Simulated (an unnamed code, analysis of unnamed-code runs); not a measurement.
# Migration in LiPF6 (R-3): V_F hop (2.9 Å), charge +1

Aim: the barrier of one jump in LiPF6 (R-3) at charge +1: V_F hop (2.9 Å). The model is a cell of 64 host atoms with 1 F taken out; F is the atom that moves.

Calculated with the unnamed code; plane-wave PAW DFT, r2SCAN; nudged elastic band between two relaxed defect structures at fixed charge in a uniform background.

### 1. Starting point

The cell holds 63 atoms: 8 Li, 8 P and 47 F. Cell: a = 10.112 Å, b = 10.112 Å, c = 10.112 Å, α = 57.2°, β = 57.2°, γ = 57.2°. It derives from LiPF6 (space group R-3). Nearest the centre at fractional (0.635, 0.198, 0.416): F39 at 1.43 Å, Li33 at 1.43 Å, F15 at 2.21 Å, F36 at 2.48 Å, F37 at 2.48 Å, P41 at 2.54 Å, F58 at 2.80 Å, F61 at 2.92 Å. The cell carries charge +1.

The cell's shortest repeat is 9.7 Å.

### 2. Relaxation of the start point, charge +1

The ends come first: from an unrelaxed start the top is counted from too high an energy, and the barrier comes out too low. Small random displacements break the symmetry of the ideal sites, so that the defect can distort if it gains by it. The charge of +1 is set by the electron count, and a uniform background keeps the cell neutral.

Input file qp1.start/input.yaml:

```yaml
crystal:
  lattice:
    - [4.84217186, 2.79562926, 8.42567687]
    - [-4.84217186, 2.79562926, 8.42567687]
    - [0.0, -5.59125843, 8.42567691]
  atoms:
    - { symbol: Li, position: [0.25, 0.25, 0.25] }
    - { symbol: P, position: [0.0, 0.0, 0.0] }
    - { symbol: F, position: [0.33917975, 0.44130876, 0.10884832] }
    - { symbol: F, position: [0.44130876, 0.10884832, 0.33917975] }
    - { symbol: F, position: [0.10884832, 0.33917975, 0.44130876] }
    - { symbol: F, position: [0.05869124, 0.39115168, 0.16082025] }
    - { symbol: F, position: [0.39115168, 0.16082025, 0.05869124] }
    - { symbol: F, position: [0.16082025, 0.05869124, 0.39115168] }
    - { symbol: Li, position: [0.25, 0.25, 0.75] }
    - { symbol: P, position: [0.0, 0.0, 0.5] }
    - { symbol: F, position: [0.33917975, 0.44130876, 0.60884832] }
    - { symbol: F, position: [0.44130876, 0.10884832, 0.83917975] }
    - { symbol: F, position: [0.10884832, 0.33917975, 0.94130876] }
    - { symbol: F, position: [0.05869124, 0.39115168, 0.66082025] }
    - { symbol: F, position: [0.39115168, 0.16082025, 0.55869124] }
    - { symbol: F, position: [0.16082025, 0.05869124, 0.89115168] }
    - { symbol: Li, position: [0.25, 0.75, 0.25] }
    - { symbol: P, position: [0.0, 0.5, 0.0] }
    - { symbol: F, position: [0.33917975, 0.94130876, 0.10884832] }
    - { symbol: F, position: [0.44130876, 0.60884832, 0.33917975] }
    - { symbol: F, position: [0.10884832, 0.83917975, 0.44130876] }
    - { symbol: F, position: [0.05869124, 0.89115168, 0.16082025] }
    - { symbol: F, position: [0.39115168, 0.66082025, 0.05869124] }
    - { symbol: F, position: [0.16082025, 0.55869124, 0.39115168] }
    - { symbol: Li, position: [0.25, 0.75, 0.75] }
    - { symbol: P, position: [0.0, 0.5, 0.5] }
    - { symbol: F, position: [0.33917975, 0.94130876, 0.60884832] }
    - { symbol: F, position: [0.44130876, 0.60884832, 0.83917975] }
    - { symbol: F, position: [0.10884832, 0.83917975, 0.94130876] }
    - { symbol: F, position: [0.05869124, 0.89115168, 0.66082025] }
    - { symbol: F, position: [0.39115168, 0.66082025, 0.55869124] }
    - { symbol: F, position: [0.16082025, 0.55869124, 0.89115168] }
    - { symbol: Li, position: [0.75, 0.25, 0.25] }
    - { symbol: P, position: [0.5, 0.0, 0.0] }
    - { symbol: F, position: [0.83917975, 0.44130876, 0.10884832] }
    - { symbol: F, position: [0.94130876, 0.10884832, 0.33917975] }
    - { symbol: F, position: [0.55869124, 0.39115168, 0.16082025] }
    - { symbol: F, position: [0.89115168, 0.16082025, 0.05869124] }
    - { symbol: F, position: [0.66082025, 0.05869124, 0.39115168] }
    - { symbol: Li, position: [0.75, 0.25, 0.75] }
    - { symbol: P, position: [0.5, 0.0, 0.5] }
    - { symbol: F, position: [0.83917975, 0.44130876, 0.60884832] }
    - { symbol: F, position: [0.94130876, 0.10884832, 0.83917975] }
    - { symbol: F, position: [0.60884832, 0.33917975, 0.94130876] }
    - { symbol: F, position: [0.55869124, 0.39115168, 0.66082025] }
    - { symbol: F, position: [0.89115168, 0.16082025, 0.55869124] }
    - { symbol: F, position: [0.66082025, 0.05869124, 0.89115168] }
    - { symbol: Li, position: [0.75, 0.75, 0.25] }
    - { symbol: P, position: [0.5, 0.5, 0.0] }
    - { symbol: F, position: [0.83917975, 0.94130876, 0.10884832] }
    - { symbol: F, position: [0.94130876, 0.60884832, 0.33917975] }
    - { symbol: F, position: [0.60884832, 0.83917975, 0.44130876] }
    - { symbol: F, position: [0.55869124, 0.89115168, 0.16082025] }
    - { symbol: F, position: [0.89115168, 0.66082025, 0.05869124] }
    - { symbol: F, position: [0.66082025, 0.55869124, 0.39115168] }
    - { symbol: Li, position: [0.75, 0.75, 0.75] }
    - { symbol: P, position: [0.5, 0.5, 0.5] }
    - { symbol: F, position: [0.83917975, 0.94130876, 0.60884832] }
    - { symbol: F, position: [0.94130876, 0.60884832, 0.83917975] }
    - { symbol: F, position: [0.60884832, 0.83917975, 0.94130876] }
    - { symbol: F, position: [0.55869124, 0.89115168, 0.66082025] }
    - { symbol: F, position: [0.89115168, 0.66082025, 0.55869124] }
    - { symbol: F, position: [0.66082025, 0.55869124, 0.89115168] }
total_charge: 1
basis:
  ecutwfc: 500
  xc_grid: 2
hamiltonian:
  xc: r2scan
kpoints:
  mp_grid: { grid: [1, 1, 1] }
scf:
  occupations: { method: fixed }
  max_iter: 120
output:
  forces: true
relax:
  f_tol: 0.015
  max_steps: 70
  random_displacement: { amplitude: 0.03, seed: 7280 }
```

Launch:

```sh
dft run input.yaml --threads 8 --pin off --max-ram 14131MiB --backend cpu --events-out ev --progress --plain --runs-dir out
```

Numbers of over 12 decimals in the logs are rounded to 6 here.

The program printed:

```text
[... repeated set-up lines and file paths are left out, and long positions are rounded to six places ...]
The last accepted step is kept in <dir> (removed where the run ends without a failure and the disk answers)
Engine: dft, aarch64-unknown-linux-gnu
Pseudopotentials: kind: paw
Pseudopotential: Li, paw, valence charge 3, recommended cutoff 500 eV (meta_gga), Li.paw
Pseudopotential: P, paw, valence charge 5, recommended cutoff 500 eV (meta_gga), P.paw
Pseudopotential: F, paw, valence charge 7, recommended cutoff 500 eV (meta_gga), F.paw
Functional definition: r2SCAN
  parameter k0 = 0.174
  parameter k1 = 0.065
  parameter a1 = 4.9479
  exchange = r2scan_x(k0 = k0, k1 = k1, a1 = a1)
  correlation = r2scan_c
Crystal: 63 atoms, lattice volume = 684.346 Å³
Basis set: ecut = 500 eV, 17359 PW (Γ), exchange–correlation on 150×150×150 points (8 copies of the dense FFT grid, shifted against one another)
Bands: 259, of which v1, the nominal top of the filled ones, is band 196 counted from 1 (195 counted from 0)
Symmetry: 1 space group operations
k-points: 1
Non-local potential: Li, projectors of the file, l = 0: 3, l = 1: 2, l = 2: 1
Non-local potential: P, projectors of the file, l = 0: 2, l = 1: 2, l = 2: 2
Non-local potential: F, projectors of the file, l = 0: 2, l = 1: 2, l = 2: 1
PAW form: soft (Blöchl's): semilocal exchange-correlation on the pseudo side does not see the compensation charge
PAW frozen core: P, regenerated for the run's functional (the file was generated under x = pbe(κ = 0.804, μ = 0.219515), c = pbe(β = 0.066725))
PAW frozen core: F, regenerated for the run's functional (the file was generated under x = pbe(κ = 0.804, μ = 0.219515), c = pbe(β = 0.066725))
PAW one-centre angular grid: Li, 302 points (default); XC on 327 of its mesh's 2665 points in the sphere
PAW one-centre angular grid: P, 302 points (default); XC on 160 Gauss nodes
PAW one-centre angular grid: F, 302 points (default); XC on 160 Gauss nodes
Initial density: superposition of atomic densities (neutral atoms scaled as one to the charged cell's electrons: chi_scale 0, normalization atom), corrected by the library's trained network
Initial wavefunctions: pseudopotential atomic-orbital guess
Functional: x = r2scan, c = r2scan; τ floored in thin density (d = 2e-4 eV/Å³)
SCF iter   1: F=—  HF=-45822.276118 eV  |F-HF|=—  |Δ(HF+E_count)|=         —  Δρ=1.76e-2  dr2=2.76e0  dr2_τ=3.42e0  ethr=1.77e-3  ⟨swp⟩=6.0  Hψ=961  notcnv=0  defer=61
preconditioner: auto → Resta (q_TF=auto, 2.486 Å⁻¹)  ε∞=2.5  [insulator: Δε(μ)=4.388 eV  Ē_g=22.370 eV  n_scr=168 (ndim 8)  ℏωp=27.5 eV  f_vac=0.151  ε∞_Penn≈2.5]
SCF iter   2: F=—  HF=-45822.865493 eV  |F-HF|=—  |Δ(HF+E_count)|=   5.89e-1  Δρ=7.21e-3  dr2=5.03e-1  dr2_τ=2.78e-2  ethr=7.04e-4  ⟨swp⟩=4.0  Hψ=414  notcnv=0  defer=61
SCF iter   3: F=—  HF=-45822.721872 eV  |F-HF|=—  |Δ(HF+E_count)|=   1.44e-1  Δρ=2.71e-3  dr2=8.81e-2  dr2_τ=3.71e-3  ethr=1.28e-4  ⟨swp⟩=4.0  Hψ=456  notcnv=0  defer=56
automatic band count: iteration 3 solves 254 bands in place of 259: the levels show a gap, and the empty bands left out lie too high to hold charge; the band table lists the bands solved (type scf.n_extra_bands for more)
SCF iter   4: F=—  HF=-45822.696378 eV  |F-HF|=—  |Δ(HF+E_count)|=   2.55e-2  Δρ=7.82e-4  dr2=6.92e-3  dr2_τ=3.84e-4  ethr=2.25e-5  ⟨swp⟩=4.0  Hψ=459  notcnv=0  defer=56
SCF iter   5: F=—  HF=-45822.697114 eV  |F-HF|=—  |Δ(HF+E_count)|=   7.35e-4  Δρ=5.49e-4  dr2=1.33e-3  dr2_τ=1.26e-4  ethr=1.77e-6  ⟨swp⟩=4.0  Hψ=399  notcnv=0  defer=56
SCF iter   6: F=—  HF=-45822.697305 eV  |F-HF|=—  |Δ(HF+E_count)|=   1.91e-4  Δρ=1.56e-4  dr2=9.13e-5  dr2_τ=1.46e-5  ethr=3.38e-7  ⟨swp⟩=2.0  Hψ=444  notcnv=0  defer=56
SCF iter   7: F=—  HF=-45822.697339 eV  |F-HF|=—  |Δ(HF+E_count)|=   3.43e-5  Δρ=4.19e-5  dr2=8.07e-6  dr2_τ=8.36e-7  ethr=2.33e-8  ⟨swp⟩=3.0  Hψ=422  notcnv=0  defer=56
SCF iter   8: F=-45822.697341 eV  HF=-45822.697342 eV  |F-HF|=1.93e-7  |Δ(HF+E_count)|=   2.74e-6  Δρ=1.81e-5  dr2=1.54e-6  dr2_τ=1.57e-7  ethr=1.43e-9  ⟨swp⟩=5.0  Hψ=826  notcnv=0
SCF 1 converged in 8 iterations: F = -45822.697341 eV  dr2 = 1.54e-6
  greatest PAW one-centre occupation: 0.999 electrons in one spin orbital (limit 2), on the Li atom at site 24 (counted from 0), in its partial waves of l = 0
relax step   1: F+E_penalty+E_count = -45822.69734141 eV  Δ(F+E_penalty+E_count) = +0.000e0 eV  max|allowed force component| = 8.557e0 eV/Å  Δτ_max = 0.0000 Å  (8 SCF iters, dr2 threshold 5.63e-6 eV, accepted)
[... the SCF cycles and remarks between the steps are left out from here to the last step ...]
relax step   2: F+E_penalty+E_count = -45824.09183376 eV  Δ(F+E_penalty+E_count) = -1.394e0 eV  max|allowed force component| = 6.118e0 eV/Å  Δτ_max = 0.1338 Å  (6 SCF iters, dr2 threshold 1.00e-4 eV, accepted)
relax step   3: F+E_penalty+E_count = -45825.15908631 eV  Δ(F+E_penalty+E_count) = -1.067e0 eV  max|allowed force component| = 2.900e0 eV/Å  Δτ_max = 0.1823 Å  (7 SCF iters, dr2 threshold 1.00e-4 eV, accepted)
relax step   4: F+E_penalty+E_count = -45825.41001934 eV  Δ(F+E_penalty+E_count) = -2.509e-1 eV  max|allowed force component| = 3.448e-1 eV/Å  Δτ_max = 0.2000 Å  (6 SCF iters, dr2 threshold 1.00e-4 eV, accepted)
relax step   5: F+E_penalty+E_count = -45825.45020971 eV  Δ(F+E_penalty+E_count) = -4.019e-2 eV  max|allowed force component| = 1.087e-1 eV/Å  Δτ_max = 0.1525 Å  (7 SCF iters, dr2 threshold 7.43e-6 eV, accepted)
relax step   6: F+E_penalty+E_count = -45825.45520596 eV  Δ(F+E_penalty+E_count) = -4.996e-3 eV  max|allowed force component| = 6.739e-2 eV/Å  Δτ_max = 0.0325 Å  (6 SCF iters, dr2 threshold 7.39e-7 eV, accepted)
relax step   7: F+E_penalty+E_count = -45825.45424372 eV  Δ(F+E_penalty+E_count) = +9.622e-4 eV  max|allowed force component| = 9.384e-2 eV/Å  Δτ_max = 0.0577 Å  (7 SCF iters, dr2 threshold 4.52e-7 eV, rejected (line search))
relax step   8: F+E_penalty+E_count = -45825.45812305 eV  Δ(F+E_penalty+E_count) = -2.917e-3 eV  max|allowed force component| = 4.181e-2 eV/Å  Δτ_max = 0.0289 Å  (8 SCF iters, accepted)
relax step   9: F+E_penalty+E_count = -45825.46767879 eV  Δ(F+E_penalty+E_count) = -9.556e-3 eV  max|allowed force component| = 1.198e-1 eV/Å  Δτ_max = 0.0976 Å  (7 SCF iters, dr2 threshold 6.72e-7 eV, accepted)
relax step  10: F+E_penalty+E_count = -45825.47547135 eV  Δ(F+E_penalty+E_count) = -7.793e-3 eV  max|allowed force component| = 4.744e-1 eV/Å  Δτ_max = 0.1461 Å  (7 SCF iters, dr2 threshold 5.53e-6 eV, accepted)
relax step  11: F+E_penalty+E_count = -45825.54589593 eV  Δ(F+E_penalty+E_count) = -7.042e-2 eV  max|allowed force component| = 1.059e-1 eV/Å  Δτ_max = 0.2000 Å  (6 SCF iters, dr2 threshold 1.00e-4 eV, accepted)
relax step  12: F+E_penalty+E_count = -45825.54923329 eV  Δ(F+E_penalty+E_count) = -3.337e-3 eV  max|allowed force component| = 1.938e-2 eV/Å  Δτ_max = 0.0393 Å  (7 SCF iters, dr2 threshold 7.01e-7 eV, accepted)
relax step  13: F+E_penalty+E_count = -45825.54935340 eV  Δ(F+E_penalty+E_count) = -1.201e-4 eV  max|allowed force component| = 3.206e-2 eV/Å  Δτ_max = 0.0279 Å  (7 SCF iters, accepted)
SCF iter   1: F=—  HF=-45825.541206 eV  |F-HF|=—  |Δ(HF+E_count)|=         —  Δρ=8.57e-4  dr2=9.43e-4  dr2_τ=3.45e-2  ethr=2.77e-6  ⟨swp⟩=4.0  Hψ=572  notcnv=0  defer=56
automatic band count: iteration 1 solves 254 bands in place of 259: the levels show a gap, and the empty bands left out lie too high to hold charge; the band table lists the bands solved (type scf.n_extra_bands for more)
SCF iter   2: F=—  HF=-45825.549233 eV  |F-HF|=—  |Δ(HF+E_count)|=   8.03e-3  Δρ=4.58e-4  dr2=3.38e-4  dr2_τ=7.54e-5  ethr=2.41e-7  ⟨swp⟩=3.0  Hψ=458  notcnv=0  defer=56
SCF iter   3: F=—  HF=-45825.549361 eV  |F-HF|=—  |Δ(HF+E_count)|=   1.28e-4  Δρ=1.29e-4  dr2=4.82e-5  dr2_τ=9.32e-6  ethr=8.62e-8  ⟨swp⟩=2.0  Hψ=392  notcnv=0  defer=56
SCF iter   4: F=—  HF=-45825.549698 eV  |F-HF|=—  |Δ(HF+E_count)|=   3.37e-4  Δρ=4.82e-5  dr2=5.32e-6  dr2_τ=9.20e-7  ethr=1.23e-8  ⟨swp⟩=2.0  Hψ=391  notcnv=0  defer=56
SCF iter   5: F=—  HF=-45825.549700 eV  |F-HF|=—  |Δ(HF+E_count)|=   2.33e-6  Δρ=1.80e-5  dr2=9.47e-7  dr2_τ=1.21e-7  ethr=1.36e-9  ⟨swp⟩=2.0  Hψ=391  notcnv=0  defer=56
SCF iter   6: F=-45825.549700 eV  HF=-45825.549700 eV  |F-HF|=1.76e-8  |Δ(HF+E_count)|=   3.47e-7  Δρ=3.60e-6  dr2=4.85e-8  dr2_τ=5.06e-9  ethr=2.55e-11  ⟨swp⟩=5.0  Hψ=1035  notcnv=0
SCF 14 converged in 6 iterations: F = -45825.549700 eV  dr2 = 4.85e-8
relax step  14: F+E_penalty+E_count = -45825.54970044 eV  Δ(F+E_penalty+E_count) = -3.470e-4 eV  max|allowed force component| = 4.564e-3 eV/Å  Δτ_max = 0.0133 Å  (6 SCF iters, accepted)
SCF converged after 6 iterations
the last check of whether an eigenvalue changes by more than its tolerance under the output density was not made (final_scf_spared)
Free energy (F): -45825.549700 eV
Harris-Foulkes:  -45825.549700 eV  (|F-HF|=1.76e-8)
Internal energy: -45825.549700 eV  (E = F + TS)
E sigma→0 (E₀):  -45825.549700 eV
Fermi energy:    -0.295207 eV
--- Per-component energies (eV) ---
  E_band       = -3752.176302
  E_kinetic    = 10648.431997
  E_local      = -33044.167466  (includes V_loc(G=0)·N_el)
  E_nonlocal   = 3368.114502
  E_hartree    = 12215.930140
  E_xc         = -4288.657364
  E_vxc        = -6132.977958  (∫ρ·V_xc dr)
  E_paw        = -14330.605614  (= ΣΔE_a)
  E_vpaw       = -3464.808365  (= ΣTr[D̂ρ^β])
  E_aug_tail   = 0.047424  (compensation charges beyond the density's cutoff)
  E_vtau       = 441.329778  (kinetic-family band-sum trace: ∫τ·v_τ [+ j·A + Jᵃ·Aᵃ] dr)
  E_ewald      = -20392.441180
  E_core_change = -2.202139  (= ΣΔE_core)
  E_smearing   = -0.000000  (= −TS)
  E_closure    = -0.000000  (closes the sum)
  E_deformation_potential = 10.967124  (in the stress; not in F)
  Σ components = -45825.549700   (vs F -45825.549700, Δ=0.00e0)
--- Forces (eV/Å), atoms counted from 1 ---
  atom   1  Li    -0.00013434     0.00017459     0.00122842
  atom   2  P      0.00056833     0.00042149     0.00061271
  [... 1 atom left out ...]
  atom   4  F     -0.00054427     0.00054360    -0.00025836
  [... 10 atoms left out ...]
  atom  15  F      0.00096723    -0.00014477     0.00045130
  [... 17 atoms left out ...]
  atom  33  Li    -0.00052660    -0.00030092    -0.00014151
  [... 2 atoms left out ...]
  atom  36  F     -0.00026995     0.00127731    -0.00058573
  atom  37  F     -0.00049648     0.00130121    -0.00154821
  [... 1 atom left out ...]
  atom  39  F      0.00109031     0.00053387    -0.00019964
  [... 1 atom left out ...]
  atom  41  P     -0.00030231     0.00000713    -0.00067792
  [... 15 atoms left out ...]
  atom  57  P      0.00309533    -0.00068791    -0.00455086
  atom  58  F      0.00030996    -0.00015866    -0.00015147
  [... 2 atoms left out ...]
  atom  61  F      0.00051541    -0.00062693     0.00091614
  [... 2 atoms left out ...]
  max |Σ_I F_I| component: 8.34e-4 eV/Å
--- Relaxed structure (14 steps of the walk, 13 accepted, 0 SCFs on fresh bases) ---
  F+E_penalty+E_count = -45825.54970044 eV   max|allowed force component| = 4.564e-3 eV/Å
  atoms:
    - { symbol: Li, position: [0.250497, 0.250540, 0.249969] }
    - { symbol: P, position: [0.002914, 0.001373, -0.002887] }
    [... 1 atom left out ...]
    - { symbol: F, position: [0.442620, 0.107594, 0.338164] }
    [... 10 atoms left out ...]
    - { symbol: F, position: [0.390834, 0.157634, 0.559549] }
    [... 17 atoms left out ...]
    - { symbol: Li, position: [0.768548, 0.238181, 0.224783] }
    [... 2 atoms left out ...]
    - { symbol: F, position: [0.929504, 0.116452, 0.343810] }
    - { symbol: F, position: [0.562071, 0.390923, 0.164424] }
    [... 1 atom left out ...]
    - { symbol: F, position: [0.661140, 0.060133, 0.389850] }
    [... 1 atom left out ...]
    - { symbol: P, position: [0.501756, -0.001739, 0.497961] }
    [... 15 atoms left out ...]
    - { symbol: P, position: [0.481104, 0.519597, 0.511700] }
    - { symbol: F, position: [0.833987, 0.943285, 0.611794] }
    [... 2 atoms left out ...]
    - { symbol: F, position: [0.560789, 0.888637, 0.657857] }
    [... 2 atoms left out ...]
```

The job ended after 49 s (8 threads of Arm Neoverse V2, shared host; peak memory 1.2 GiB; 5.9 min of CPU time).

Step by step:

```csv
step,energy less that of the first step (eV),largest force component (eV/Å)
1,0.0000,8.5570
2,-1.3945,6.1178
3,-2.4617,2.9003
4,-2.7127,0.3448
5,-2.7529,0.1087
6,-2.7579,0.0674
7,-2.7569,0.0938
8,-2.7608,0.0418
9,-2.7703,0.1198
10,-2.7781,0.4744
11,-2.8486,0.1059
12,-2.8519,0.0194
13,-2.8520,0.0321
14,-2.8524,0.0046
```

Relaxation step 7 was tried and not accepted.

The atoms that moved most (Å, from the sites as typed, ahead of the random displacement, the mean shift of all atoms taken out):

```csv
atom,dx,dy,dz,length
F55,0.402,-0.249,-0.503,0.691
F11,0.364,0.183,-0.156,0.437
Li48,-0.017,0.234,0.136,0.271
F45,-0.242,-0.092,0.066,0.267
Li33,0.145,0.158,-0.156,0.265
Li25,-0.130,-0.111,0.149,0.227
P57,-0.188,-0.066,0.104,0.225
F38,0.009,0.212,0.030,0.214
```

Neighbours of F39 at the end:

```csv
atom,distance (Å)
P41,1.621
Li33,2.027
F4,2.284
F61,2.285
F15,2.285
F52,2.300
F36,2.815
F37,2.824
F50,2.865
```

Read from the output:

* free energy: -45825.5497 eV
* r.m.s. move of the farther half of the atoms: 0.1007 Å
* largest move from the ideal geometry of this structure, a common shift of the far atoms taken out: 0.6865 Å

The relaxation gained 2.852 eV and ended with a largest force component of 0.0046 eV/Å.

(Part 1 of 3 ends here.)

[Logs are printed without paths, hosts, clocks, repeated set-up lines and the standing remarks that a program may print on its own settings, such as how far it seeks lower states.]

[Hosts, paths, dates, database ids (printed as entryN), source tags and the programs' standing remarks are cut or masked in the printed files.]
